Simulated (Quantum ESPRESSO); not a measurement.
# Collinear magnetic orders of NiS with Quantum ESPRESSO, part 2 of 3

Wanted: the moments of NiS and the energy of each order that was tried.

Quantum ESPRESSO 7.5; PBE with U = 6 eV on Ni d (ortho-atomic projectors); plane waves with GBRV 1.5 PBE potentials, no spin-orbit coupling.

So far, absolute magnetization (μB): step 2 (run 1, typed as ferro ++) 3.87.

The database entry behind the starting cell differs from later determinations by our own check (about 0.4 % short), so it need not match the best structure at ambient conditions.

## (3) Run 2 (antiferro q=(0,1/2,0) +−−+)

The cell is doubled to 8 atoms to hold this order. The wavevector q is in fractions of the reciprocal vectors of the crystal's primitive cell, as the cells of these inputs are built from it; moments change sign between cells as cos(2π q·R).

Contents of pw.in:

```
&CONTROL
  calculation = 'scf'
  prefix = 'pwscf'
  outdir = './tmp'
  pseudo_dir = './pseudo'
  disk_io = 'nowf'
/
&SYSTEM
  ibrav = 0
  nat = 8
  ntyp = 3
  ecutwfc = 40
  ecutrho = 280
  nbnd = 61
  occupations = 'smearing'
  smearing = 'fd'
  degauss = 0.00734986
  nspin = 2
  starting_magnetization(1) = 0.1111
  starting_magnetization(2) = -0.1111
  starting_magnetization(3) = 0
/
&ELECTRONS
  conv_thr = 1.6d-08
  electron_maxstep = 150
  mixing_beta = 0.3
/
ATOMIC_SPECIES
Ni1    58.6934 ni_pbe_v1.4.uspp.F.UPF
Ni2    58.6934 ni_pbe_v1.4.uspp.F.UPF
S      32.0600 s_pbe_v1.4.uspp.F.UPF
CELL_PARAMETERS angstrom
   3.4250000000    0.0000000000    0.0000000000
  -3.4250000000    5.9322740160    0.0000000000
   0.0000000000    0.0000000000    5.3400000000
ATOMIC_POSITIONS crystal
Ni1     0.0000000000    0.0000000000    0.0000000000
Ni2     0.0000000000    0.5000000000    0.0000000000
Ni2     0.0000000000    0.0000000000    0.5000000000
Ni1     0.0000000000    0.5000000000    0.5000000000
S       0.3333333333    0.3333333334    0.2500000000
S       0.3333333333    0.8333333333    0.2500000000
S       0.6666666667    0.1666666666    0.7500000000
S       0.6666666667    0.6666666666    0.7500000000
K_POINTS automatic
8 4 4 0 0 0
HUBBARD {ortho-atomic}
U Ni1-3d 6.0000
U Ni2-3d 6.0000
```

Launch:

```
OMP_NUM_THREADS=1 mpirun -n 2 pw.x -nk 2 -in pw.in > pw.out
```

What it wrote:

```text
[banner, memory and clock lines left out]
Program PWSCF v.7.5 starts

     Message from routine setup:
     using ibrav=0 with symmetry is DISCOURAGED, use correct ibrav instead

     bravais-lattice index     =            0
     lattice parameter (alat)  =       6.4723  a.u.
     unit-cell volume          =     732.1830 (a.u.)^3
     number of atoms/cell      =            8
     number of atomic types    =            3
     number of electrons       =        96.00
     number of Kohn-Sham states=           61
     kinetic-energy cutoff     =      40.0000  Ry
     charge density cutoff     =     280.0000  Ry
     scf convergence threshold =      1.6E-08
     mixing beta               =       0.3000
     number of iterations used =            8  plain     mixing
     Exchange-correlation=  SLA  PW   PBX  PBC
                           (   1   4   3   4   0   0   0)
     Hubbard projectors: ortho-atomic
     Hubbard parameters of DFT+U (Dudarev formulation) in eV:
     U(Ni1-3d) =  6.0000
     U(Ni2-3d) =  6.0000

     Internal variables: lda_plus_u =T, lda_plus_u_kind = 0

     Internal variables: orbital_resolved =F, hub_pot_fix =F, apply_U = F

     celldm(1)=   6.472312  celldm(2)=   0.000000  celldm(3)=   0.000000
     celldm(4)=   0.000000  celldm(5)=   0.000000  celldm(6)=   0.000000

     crystal axes: (cart. coord. in units of alat)
               a(1) = (   1.000000   0.000000   0.000000 )
               a(2) = (  -1.000000   1.732051   0.000000 )
               a(3) = (   0.000000   0.000000   1.559124 )

     reciprocal axes: (cart. coord. in units 2 pi/alat)
               b(1) = (  1.000000  0.577350 -0.000000 )
               b(2) = (  0.000000  0.577350  0.000000 )
               b(3) = (  0.000000 -0.000000  0.641386 )

     PseudoPot. # 1 for Ni read from file:
     ni_pbe_v1.4.uspp.F.UPF
     Pseudo is Ultrasoft + core correction, Zval = 18.0

     PseudoPot. # 2 for Ni read from file:
     ni_pbe_v1.4.uspp.F.UPF
     Pseudo is Ultrasoft + core correction, Zval = 18.0

     PseudoPot. # 3 for S  read from file:
     s_pbe_v1.4.uspp.F.UPF
     Pseudo is Ultrasoft + core correction, Zval =  6.0

     atomic species   valence    mass     pseudopotential
     Ni1              18.00    58.69340     Ni( 1.00)
     Ni2              18.00    58.69340     Ni( 1.00)
     S                 6.00    32.06000     S ( 1.00)

     Starting magnetic structure
     atomic species   magnetization
     Ni1             0.111
     Ni2            -0.111
     S               0.000

      8 Sym. Ops., with inversion, found ( 4 have fractional translation)

   Cartesian axes

     site n.     atom                  positions (alat units)
         1        Ni1    tau(   1) = (   0.0000000   0.0000000   0.0000000  )
         2        Ni2    tau(   2) = (  -0.5000000   0.8660254   0.0000000  )
         3        Ni2    tau(   3) = (   0.0000000   0.0000000   0.7795620  )
         4        Ni1    tau(   4) = (  -0.5000000   0.8660254   0.7795620  )
         5        S      tau(   5) = (  -0.0000000   0.5773503   0.3897810  )
         6        S      tau(   6) = (  -0.5000000   1.4433757   0.3897810  )
         7        S      tau(   7) = (   0.5000000   0.2886751   1.1693431  )
         8        S      tau(   8) = (   0.0000000   1.1547005   1.1693431  )

     number of k points=    39  Fermi-Dirac smearing, width (Ry)=  0.0073
                       cart. coord. in units 2pi/alat
        k(    1) = (   0.0000000   0.0000000   0.0000000), wk =   0.0078125
        k(    2) = (   0.0000000   0.0000000   0.1603464), wk =   0.0156250
        k(    3) = (   0.0000000   0.0000000  -0.3206929), wk =   0.0078125
        k(    4) = (   0.0000000   0.1443376   0.0000000), wk =   0.0156250
        k(    5) = (   0.0000000   0.1443376   0.1603464), wk =   0.0312500
        [... 34 further k-points ...]

     Dense  grid:    57893 G-vectors     FFT dimensions: (  36,  72,  54)

     Smooth grid:    24935 G-vectors     FFT dimensions: (  27,  54,  48)

     Check: negative core charge=   -0.000010
     Generating pointlists ...
     new r_m :   0.2874 (alat units)  1.8598 (a.u.) for type    1
     new r_m :   0.2874 (alat units)  1.8598 (a.u.) for type    2
     new r_m :   0.2874 (alat units)  1.8598 (a.u.) for type    3

     Initial potential from superposition of free atoms

     starting charge      87.9999, renormalised to      96.0000

     STARTING HUBBARD OCCUPATIONS:

     =================== HUBBARD OCCUPATIONS ===================
     ------------------------ ATOM    1 ------------------------
     Tr[ns(  1)] (up, down, total) =   5.00000  3.00000  8.00000
     Atomic magnetic moment for atom   1 =   2.00000
     [... lines left out ...]
     ------------------------ ATOM    2 ------------------------
     Tr[ns(  2)] (up, down, total) =   3.00000  5.00000  8.00000
     Atomic magnetic moment for atom   2 =  -2.00000
     [... lines left out ...]
     ------------------------ ATOM    3 ------------------------
     Tr[ns(  3)] (up, down, total) =   3.00000  5.00000  8.00000
     Atomic magnetic moment for atom   3 =  -2.00000
     [... lines left out ...]
     ------------------------ ATOM    4 ------------------------
     Tr[ns(  4)] (up, down, total) =   5.00000  3.00000  8.00000
     Atomic magnetic moment for atom   4 =   2.00000
     [... lines left out ...]
     Number of occupied Hubbard levels =   32.0000

     Atomic wfc used for Hubbard projectors are orthogonalized

     Starting wfcs are   68 randomized atomic wfcs

     Self-consistent Calculation

     iteration #  1     ecut=    40.00 Ry     beta= 0.30
     Davidson diagonalization with overlap
     ethr =  1.00E-02,  avg # of iterations =  6.5

     =================== HUBBARD OCCUPATIONS ===================
     ------------------------ ATOM    1 ------------------------
     Tr[ns(  1)] (up, down, total) =   1.39603  0.56851  1.96454
     Atomic magnetic moment for atom   1 =   0.82752
     [... lines left out ...]
     ------------------------ ATOM    2 ------------------------
     Tr[ns(  2)] (up, down, total) =   0.56836  1.39578  1.96414
     Atomic magnetic moment for atom   2 =  -0.82743
     [... lines left out ...]
     ------------------------ ATOM    3 ------------------------
     Tr[ns(  3)] (up, down, total) =   0.56836  1.39578  1.96414
     Atomic magnetic moment for atom   3 =  -0.82743
     [... lines left out ...]
     ------------------------ ATOM    4 ------------------------
     Tr[ns(  4)] (up, down, total) =   1.39603  0.56851  1.96454
     Atomic magnetic moment for atom   4 =   0.82752
     [... lines left out ...]
     Number of occupied Hubbard levels =    7.8574

     total energy              =   -1411.90233014 Ry
     estimated scf accuracy    <     180.95451524 Ry

     total magnetization       =    -0.00 Bohr mag/cell
     absolute magnetization    =     3.99 Bohr mag/cell

     iteration #  2     ecut=    40.00 Ry     beta= 0.30
     Davidson diagonalization with overlap
     ethr =  1.00E-02,  avg # of iterations =  3.3

     total energy              =   -1464.40149398 Ry
     estimated scf accuracy    <      66.66295732 Ry

     total magnetization       =    -0.00 Bohr mag/cell
     absolute magnetization    =     0.40 Bohr mag/cell

     [... further iterations left out ...]

     iteration # 26     ecut=    40.00 Ry     beta= 0.30
     Davidson diagonalization with overlap
     ethr =  3.04E-11,  avg # of iterations =  2.0

     total energy              =   -1468.96321765 Ry
     estimated scf accuracy    <       0.00000002 Ry

     total magnetization       =     0.00 Bohr mag/cell
     absolute magnetization    =     6.50 Bohr mag/cell

     iteration # 27     ecut=    40.00 Ry     beta= 0.30
     Davidson diagonalization with overlap
     ethr =  1.75E-11,  avg # of iterations =  1.3

     Magnetic moment per site  (integrated on atomic sphere of radius R)
     atom   1 (R=0.287)  charge= 16.3338  magn=  1.4668
     atom   2 (R=0.287)  charge= 16.3338  magn= -1.4668
     atom   3 (R=0.287)  charge= 16.3338  magn= -1.4668
     atom   4 (R=0.287)  charge= 16.3338  magn=  1.4668
     atom   5 (R=0.287)  charge=  4.1507  magn= -0.0000
     atom   6 (R=0.287)  charge=  4.1507  magn= -0.0000
     atom   7 (R=0.287)  charge=  4.1507  magn= -0.0000
     atom   8 (R=0.287)  charge=  4.1507  magn= -0.0000

     End of self-consistent calculation

     =================== HUBBARD OCCUPATIONS ===================
     ------------------------ ATOM    1 ------------------------
     Tr[ns(  1)] (up, down, total) =   4.93302  3.48284  8.41586
     Atomic magnetic moment for atom   1 =   1.45018
     [... lines left out ...]
     ------------------------ ATOM    2 ------------------------
     Tr[ns(  2)] (up, down, total) =   3.48284  4.93302  8.41586
     Atomic magnetic moment for atom   2 =  -1.45018
     [... lines left out ...]
     ------------------------ ATOM    3 ------------------------
     Tr[ns(  3)] (up, down, total) =   3.48284  4.93302  8.41586
     Atomic magnetic moment for atom   3 =  -1.45018
     [... lines left out ...]
     ------------------------ ATOM    4 ------------------------
     Tr[ns(  4)] (up, down, total) =   4.93302  3.48284  8.41586
     Atomic magnetic moment for atom   4 =   1.45018
     [... lines left out ...]
     Number of occupied Hubbard levels =   33.6634

     [... lines left out ...]
     the Fermi energy is    12.9811 ev

!    total energy              =   -1468.96321768 Ry
     estimated scf accuracy    <       0.00000001 Ry
     smearing contrib. (-TS)   =      -0.00021772 Ry
     internal energy E=F+TS    =   -1468.96299996 Ry

     The total energy is F=E-TS. E is the sum of the following terms:
     one-electron contribution =   -1033.75116568 Ry
     hartree contribution      =     565.86120788 Ry
     xc contribution           =    -176.72878843 Ry
     ewald contribution        =    -824.80575957 Ry
     Hubbard energy            =       0.46150583 Ry

     total magnetization       =     0.00 Bohr mag/cell
     absolute magnetization    =     6.50 Bohr mag/cell

     convergence has been achieved in  27 iterations
```

The job ended after 17 min (2 MPI ranks of Arm Neoverse N1, shared host; peak memory 0.67 GiB; 32 min of CPU time).

Spin moment in the atom's sphere by atom:

```tsv
atom	spin moment in the atom's sphere (μB)
Ni1	1.47
Ni2	-1.47
Ni3	-1.47
Ni4	1.47
S5	0.00
S6	0.00
S7	0.00
S8	0.00
```

Read from the output:

- smearing term TS: 0.002962 eV
- magnetization: 0 μB
- absolute magnetization: 6.497 μB
- final state: antiferromagnetic

## (4) Run 3 (antiferro q=(0,0,1/2) +−+−)

This order needs a doubled cell of 8 atoms.

Contents of pw.in:

```
&CONTROL
  calculation = 'scf'
  prefix = 'pwscf'
  outdir = './tmp'
  pseudo_dir = './pseudo'
  disk_io = 'nowf'
/
&SYSTEM
  ibrav = 0
  nat = 8
  ntyp = 3
  ecutwfc = 40
  ecutrho = 280
  nbnd = 61
  occupations = 'smearing'
  smearing = 'fd'
  degauss = 0.00734986
  nspin = 2
  starting_magnetization(1) = 0.1111
  starting_magnetization(2) = -0.1111
  starting_magnetization(3) = 0
/
&ELECTRONS
  conv_thr = 1.6d-08
  electron_maxstep = 150
  mixing_beta = 0.3
/
ATOMIC_SPECIES
Ni1    58.6934 ni_pbe_v1.4.uspp.F.UPF
Ni2    58.6934 ni_pbe_v1.4.uspp.F.UPF
S      32.0600 s_pbe_v1.4.uspp.F.UPF
CELL_PARAMETERS angstrom
   3.4250000000    0.0000000000    0.0000000000
  -1.7125000000    2.9661370080    0.0000000000
   0.0000000000    0.0000000000   10.6800000000
ATOMIC_POSITIONS crystal
Ni1     0.0000000000    0.0000000000    0.0000000000
Ni2     0.0000000000    0.0000000000    0.5000000000
Ni1     0.0000000000    0.0000000000    0.2500000000
Ni2     0.0000000000    0.0000000000    0.7500000000
S       0.3333333333    0.6666666667    0.1250000000
S       0.3333333333    0.6666666667    0.6250000000
S       0.6666666667    0.3333333333    0.3750000000
S       0.6666666667    0.3333333333    0.8750000000
K_POINTS automatic
8 8 2 0 0 0
HUBBARD {ortho-atomic}
U Ni1-3d 6.0000
U Ni2-3d 6.0000
```

What it wrote:

```text
     [... lines left out ...]
Program PWSCF v.7.5 starts
     [... lines left out ...]
     number of atoms/cell      =            8
     [... lines left out ...]
     number of electrons       =        96.00
     number of Kohn-Sham states=           61
     kinetic-energy cutoff     =      40.0000  Ry
     charge density cutoff     =     280.0000  Ry
     scf convergence threshold =      1.6E-08
     [... lines left out ...]
     12 Sym. Ops. (no inversion) found ( 6 have fractional translation)
     [... lines left out ...]
     number of k points=    20  Fermi-Dirac smearing, width (Ry)=  0.0073
     [... lines left out ...]
     iteration # 24     ecut=    40.00 Ry     beta= 0.30
     [... lines left out ...]
     Magnetic moment per site  (integrated on atomic sphere of radius R)
     atom   1 (R=0.287)  charge= 16.3410  magn=  1.4449
     atom   2 (R=0.287)  charge= 16.3411  magn= -1.4449
     atom   3 (R=0.287)  charge= 16.3410  magn=  1.4449
     atom   4 (R=0.287)  charge= 16.3411  magn= -1.4449
     atom   5 (R=0.287)  charge=  4.1581  magn=  0.2174
     atom   6 (R=0.287)  charge=  4.1580  magn= -0.2174
     atom   7 (R=0.287)  charge=  4.1373  magn= -0.0000
     atom   8 (R=0.287)  charge=  4.1373  magn= -0.0000
     [... lines left out ...]
     Tr[ns(  1)] (up, down, total) =   4.93128  3.49858  8.42986
     [... lines left out ...]
     Tr[ns(  2)] (up, down, total) =   3.49862  4.93128  8.42990
     [... lines left out ...]
     Tr[ns(  3)] (up, down, total) =   4.93128  3.49858  8.42986
     [... lines left out ...]
     Tr[ns(  4)] (up, down, total) =   3.49862  4.93128  8.42990
     [... lines left out ...]
     the Fermi energy is    12.9618 ev
!    total energy              =   -1468.96775387 Ry
     estimated scf accuracy    <          8.0E-09 Ry
     smearing contrib. (-TS)   =      -0.00036899 Ry
     [... lines left out ...]
     total magnetization       =     0.00 Bohr mag/cell
     absolute magnetization    =     6.79 Bohr mag/cell
     convergence has been achieved in  24 iterations
```

The job ended after 7.4 min (2 MPI ranks; peak memory 0.52 GiB).

Spin moment in the atom's sphere by atom:

```tsv
atom	spin moment in the atom's sphere (μB)
Ni1	1.44
Ni2	-1.44
Ni3	1.44
Ni4	-1.44
S5	0.22
S6	-0.22
S7	0.00
S8	0.00
```

Numbers from this step:

| Property | Result |
| --- | --- |
| smearing term TS | 0.005020 eV |
| magnetization | 0 μB |
| absolute magnetization | 6.788 μB |
| final state | antiferromagnetic |

(Part 2 of 3 ends here.)

[Logs and program files are shortened in this print: banners, set-up blocks, solver, clock and traceback lines can be left out without a mark of their own.]

[Logs are printed without paths, hosts, clocks, repeated set-up lines and the standing remarks that a program may print on its own settings, such as how far it seeks lower states.]

[Hosts, paths, dates, database ids (printed as entryN), source tags and the programs' standing remarks are cut or masked in the printed files.]

[Where a cell is said to come from a database of computed structures, the database is the Materials Project.]
